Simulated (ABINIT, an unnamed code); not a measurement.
# Excitons of AlP (F-43m) on ever denser meshes, part 3 of 3

Wanted: excitons and ε₂ of AlP (F-43m), with cost.

ABINIT 10.8.3.22 (patched build) and the unnamed code; PBE and many-body steps on it, plane waves. Known limits of the many-body steps: not at the basis limit; coarse k mesh; bindings not settled in the k mesh.

So far. Step 13 (Empty states on the mesh, 8×8×8 mesh, 18 bands): On this mesh the gap is 1.605 eV.

The database entry behind the starting cell differs from later determinations by our own check (0.1 to 0.3 % short, probably kX units), so it need not match the best structure at ambient conditions.

**15. Negative scissors**

Level of this step: Bethe-Salpeter equation on PBE with a scissors shift, plane waves, norm-conserving pseudopotentials (ABINIT).

The input, run.abi:

```
acell 3*1.0 Angstrom
rprim 
  -0.000000000000 2.725500000000 2.725500000000
  2.725500000000 -0.000000000000 2.725500000000
  2.725500000000 2.725500000000 -0.000000000000
ntypat 2
znucl 13 15
natom 2
typat 1 2
xred 
  0.000000000000 0.000000000000 0.000000000000
  0.250000000000 0.250000000000 0.250000000000
pp_dirpath "pseudos"
pseudos "Al.upf, P.upf"
ecut 18
ngkpt 4 4 4
nshiftk 1
shiftk 0 0 0
kptopt 1
chksymbreak 0
istwfk *1
occopt 1
irdwfk 1
optdriver 99
bs_calctype 1
mbpt_sciss -3.0 eV
bs_loband 2
nband 6
bs_exchange_term 1
bs_coulomb_term 11
bs_coupling 0
bs_algorithm 1
bs_freq_mesh 0 3 0.05 eV
zcut 0.15 eV
ecuteps 4
ecutwfn 12
inclvkb 2
irdscr 1
indata_prefix "in"
outdata_prefix "out"
tmpdata_prefix "tmp"
```

Started as:

```sh
$ abinit run.abi > log
```

Numbers of over 12 decimals in the logs are rounded to 6 here.

The log of the run:

```text
.Version 10.8.3.22 of ABINIT. v10.8.2 released Aug 2026.

 Symmetries : space group F-4 3 m (#216); Bravais cF (face-center cubic)
[... echo of the input left out ...]
== DATASET  1 ==================================================================
-   mpi_nproc: 1, omp_nthreads: -1 (-1 if OMP is not activated)

--- !DatasetInfo
iteration_state: {dtset: 1, }
dimensions: {natom: 2, nkpt: 8, mband: 6, nsppol: 1, nspinor: 1, nspden: 1, mpw: 560, }
cutoff_energies: {ecut:  12.0, pawecutdg:  -1.0, }
electrons: {nelect:   8.00000000E+00, charge:   0.00000000E+00, occopt:   1.00000000E+00, tsmear:   1.00000000E-02, }

 Exciton: Calculation of dielectric properties by solving the Bethe-Salpeter equation
 in frequency domain and reciprocal space on a transitions basis set.
 Based on a program developed by L. Reining, V. Olevano, F. Sottile,
 S. Albrecht, and G. Onida. Incorporated in ABINIT by M. Giantomassi.

.Using double precision arithmetic ; gwpc =  8

[... cell and pseudopotentials left out ...]
--------------------------------------------------------------------------------

 ==== K-mesh for the wavefunctions ====
 Number of points in the irreducible wedge :     8
[... list of points left out ...]
 Together with 24 symmetry operations and time-reversal symmetry
 yields    64 points in the full Brillouin Zone.

 ==== Q-mesh for the screening function ====
 Number of points in the irreducible wedge :     8
[... list of points left out ...]
 Together with 24 symmetry operations and time-reversal symmetry
 yields    64 points in the full Brillouin Zone.

 vcoul_init : cutoff-mode = AUXILIARY_FUNCTION
 q-points for optical limit:   1
     1)      0.000010    0.000020    0.000030
 setmesh: FFT mesh size selected  =    18x   18x   18
[...]
q = (  0.819719  0.000000  0.819719) [r.l.u.]
 q = (  0.819719  0.819719  0.000000) [r.l.u.]
 Number of electrons calculated from density =    7.9998; Expected =    8.0000
 average of density, n =  0.029276
 r_s =    2.0128
 omega_plasma =   16.5049 [eV]

. Writing resonant excitonic Hamiltonian on file out_BSR; file size=   0.00 [Gb].
 Direct diagonalization of the resonant excitonic Hamiltonian, Matrix size= 384
. Using LAPACK sequential version.
 Excitonic eigenvalues in eV up to n=   32
   0.03619   0.04083   0.04310   0.27183   0.27975   0.28193   0.29449   0.30118
   0.30256   0.32849   0.32995   0.39760   0.40560   0.40780   0.41951   0.42140
   0.42427   0.48726   0.49150   0.51396   0.51738   0.51826   0.52184   0.52933
   0.53067   0.53410   0.53531   0.53662   0.54406   0.54482   0.54631   0.54688

 First excitonic eigenvalue=    0.04 [eV]
 Last  excitonic eigenvalue=    7.77 [eV]

 GW  direct gap       0.00  0.00 [eV]
 EXC direct gap       0.04  0.00 [eV]
 EXC binding energy  -0.04  0.00 [eV]

 Excitonic eigenvalues up to the GW energy gap [eV]

 Macroscopic dielectric function:
 omega [eV] <KS_RPA_nlf>  <GW_RPA_nlf>  <BSE>
   0.0000  10.8830   0.0000  39.3391   0.0000  63.3960   0.0000
   0.0500  10.8844   0.0085  39.4492   1.0877  60.7276  10.6884
   0.1000  10.8887   0.0171  39.7699   2.2768  55.9144  17.6733
[...]
0.4000  10.9744   0.0696  41.0170  13.2295  16.9061  33.7864
   0.4500  10.9990   0.0787  41.9190  15.6554  12.9867  30.6489

 Writing KS-RPA macroscopic dielectric function without local fields to file: out_RPA_NLF_MDF
 Writing GW-RPA macroscopic dielectric function without local fields to file: out_GW_NLF_MDF
 Writing EXC Macroscopic dielectric function to file: out_EXC_MDF

== END DATASET(S) ==============================================================
================================================================================

 -outvars: echo values of variables after computation  --------
           etotal      0.0000000000E+00
            nband           6
             nkpt           8
          spgroup         216
 [... the other variables as echoed above ...]

 Calculation completed.
```

The run ended normally, though the input holds a fault or crude settings.

The fault put into this input: negative scissors.

**16. The runs together**

| run | mesh | transitions | broadening (eV) | direct gap (eV) | lowest state (eV) | binding (eV) | mesh cell's term (eV) | tallest peak (eV) | height |
| --- | --- | --- | --- | --- | --- | --- | --- | --- | --- |
| excitons | 4×4×4 | 768 | 0.15 | 4.035 | 3.741 | 0.295 | 0.279 | 4.00 | 47.7 |
| triplet (no exchange term) | 4×4×4 | 384 | 0.15 | 4.035 | 3.698 | 0.338 | 0.279 | - | - |
| beyond Tamm-Dancoff | 4×4×4 | 384 | 0.15 | 4.035 | 3.750 | 0.285 | 0.279 | 4.00 | 45.0 |
| RPA with local fields (no direct term) | 4×4×4 | 768 | 0.15 | 4.035 | - | - | - | 5.40 | 37.7 |
| model screening | 4×4×4 | 768 | 0.15 | 4.035 | - | - | 0.369 | 3.90 | 46.0 |
| denser, shifted k mesh (6×6×6) | 6×6×6 | 2592 | 0.15 | 4.197 | - | - | 0.246 | 4.20 | 29.0 |
| denser, shifted k mesh (8×8×8) | 8×8×8 | 6144 | 0.15 | 4.130 | - | - | 0.184 | 4.70 | 29.7 |

**17. What came out**

```yaml
excitons: lowest state 3.741 eV (not settled in the k mesh)
triplet_no_exchange_term: lowest state 3.698 eV (not settled in the k mesh)
beyond_tamm_dancoff: lowest state 3.750 eV (not settled in the k mesh)
rpa_with_local_fields_no_direct_term: tallest peak 5.4 eV
model_screening: tallest peak 3.9 eV
denser_shifted_k_mesh_6x6x6: tallest peak 4.2 eV
denser_shifted_k_mesh_8x8x8: tallest peak 4.7 eV
```

What this shows: On the 4×4×4 mesh the lowest exciton lies at 3.741 eV, 0.295 eV below the direct gap; one cell of the mesh carries a screened Coulomb term of 0.28 eV, so this binding is not shown settled. The rigid shift leaves the direct gap −0.18 eV from the G0W0 value, so all exciton energies with it are off by about as much; bindings are little touched. Triplet (no exchange term), against «excitons (4×4×4)»: the lowest state moves by −0.043 eV (keys changed: nband, bs_exchange_term and bs_freq_mesh). Triplets are dark. Beyond Tamm-Dancoff, against «excitons (4×4×4)»: the lowest state moves by +0.009 eV (keys changed: nband, bs_coupling and bs_freq_mesh). RPA with local fields (no direct term), against «excitons (4×4×4)»: the tallest peak goes from 4.00 eV to 5.40 eV (keys changed: bs_coulomb_term, bs_algorithm, bs_haydock_niter and bs_haydock_tol). Model screening, against «excitons (4×4×4)»: the tallest peak goes from 4.00 eV to 3.90 eV (keys changed: bs_coulomb_term, bs_algorithm, irdscr, mdf_epsinf, irdden, bs_haydock_niter and bs_haydock_tol). Denser, shifted k mesh (6×6×6), against «model screening (4×4×4)»: the tallest peak goes from 3.90 eV to 4.20 eV (keys changed: ngkpt, shiftk, kptopt and ecuteps). Denser, shifted k mesh (8×8×8), against «denser, shifted k mesh (6×6×6)»: the tallest peak goes from 4.20 eV to 4.70 eV (keys changed: ngkpt). For «beyond Tamm-Dancoff» the program prints the energy to 0.01 eV alone, so further digits and smaller shifts mean nothing. A rigid shift treats all transitions alike. In the G0W0 table the openings from the upper filled bands to the empty bands at the same k run from +0.84 to +0.98 eV (median +0.91), where the shift is +0.71 eV, so peaks stand off by such differences. Lines within a few meV of each other can be one level split by numerical noise, or distinct levels. Screening is static and electronic alone, and only transitions inside the band window count. The 4×4×4 mesh is coarse for this cell, which bears on the long-range parts of exchange and screening.

[Paths, hosts, dates, memory and timing lines, banners, echoed tables and standing remarks are left out of the program output.]

[Logs are printed without paths, hosts, clocks, repeated set-up lines and the standing remarks that a program may print on its own settings, such as how far it seeks lower states.]

[Runs of the session that timed out or met a known fault of the program may be left out.]

[Hosts, paths, dates, database ids (printed as entryN), source tags and the programs' standing remarks are cut or masked in the printed files.]

[G0W0 gaps are taken among the corrected bands and points alone; a level outside them can change the order at an edge.]

[Where the unnamed code stands beside ABINIT at settings called matched, ABINIT's density can come from a denser mesh and the files from another edition; pairs whose starting gaps differed by over 0.03 eV were left out, so agreement reads better than it is.]
